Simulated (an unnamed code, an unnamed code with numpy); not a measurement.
## Rb2Te: gap against V/V0, fitted and tested on a withheld row

System: Rb2Te, 2 Rb and 1 Te in the cell, space group Fm-3m. Cell as run: a = 5.844, b = 5.844, c = 5.844 Å, angles 60.0, 60.0, 60.0°, 3 atoms. From the study “Rb2Te: band edges against volume”.

Method: DFT LDA, scalar-relativistic, plane waves, PAW (unnamed code). Settings shared by all rows: cutoff 420 eV, 6×6×6 k-mesh. A parabola through the 4 points from -0.8 to 1.1 GPa with the conduction minimum at Γ gives a gap of 1.81 eV and a slope of 101 meV/GPa at zero pressure. Semilocal functionals usually give gaps that are too small, and light masses that are too light along with them. Spin–orbit coupling is left out, which can shift and split bands of the heavier elements.

The table, with one value held back:

```tsv
V/V0	gap (eV)
0.85	2.0380
0.9	1.9597
0.94	?
0.97	1.8519
1.03	1.7630
1.06	1.7200
```

Fit the rows given and predict the gap at V/V0 = 0.94.

**Law.** While the same band edges bound the gap, it moves smoothly with the deformation; a parabola in u = ln(V/0.97) holds the slope and its change. In symbols, E_g = c0 + c1 u + c2 u², with gap in eV.

**Fit.** Least squares on 5 rows gives c0 = 1.85213, c1 = -1.45852 and c2 = -0.375359.

```tsv
V/V0	u	computed	fit	computed − fit
0.85	-0.13206	2.0380	2.03820	-0.00020
0.9	-0.074901	1.9597	1.95927	0.00043
0.97	0	1.8519	1.85213	-0.00023
1.03	0.060018	1.7630	1.76324	-0.00024
1.06	0.088728	1.7200	1.71976	0.00024
```

The slope at u = 0 is -1.46 eV per unit of ln V, the volume deformation potential of the gap.

**Prediction.** At V/V0 = 0.94, u = -0.031416, so the law predicts 1.89758 eV. The computed value is 1.8977 eV, 0.00012 above the prediction (under 0.1 % of it). The row lies between fitted rows, so this is an interpolation. The miss is smaller than the rms residual of the fit, 0.00028.

Wall times in the study that this comes from, which may hold more runs than are used here (unnamed code, LDA, Rb2Te, 3 atoms, cutoff 420 eV), all on 4 threads of Arm Neoverse V1, shared host:

| run | k-mesh | dense mesh | runs | wall time |
| --- | --- | --- | --- | --- |
| SCF | 4×4×4 | – | 1 | 0.64 s |
| cell relaxation | 6×6×6 | – | 3 | 2 to 4.5 s each |
| SCF | 6×6×6 | – | 6 | 0.82 to 1.3 s each |
| SCF, dense-mesh levels and bands, from a saved state | 6×6×6 | 10×10×10 | 6 | 2.9 to 3.6 s each |
| SCF and states at listed k-points, from a saved state | 6×6×6 | – | 6 | 4.6 to 5.8 s each |

[Launcher and loader lines and one remark on files are left out of these logs.]

[Logs are printed without paths, hosts, clocks, repeated set-up lines and the standing remarks that a program may print on its own settings, such as how far it seeks lower states.]

[Hosts, paths, dates, database ids (printed as entryN), source tags and the programs' standing remarks are cut or masked in the printed files.]
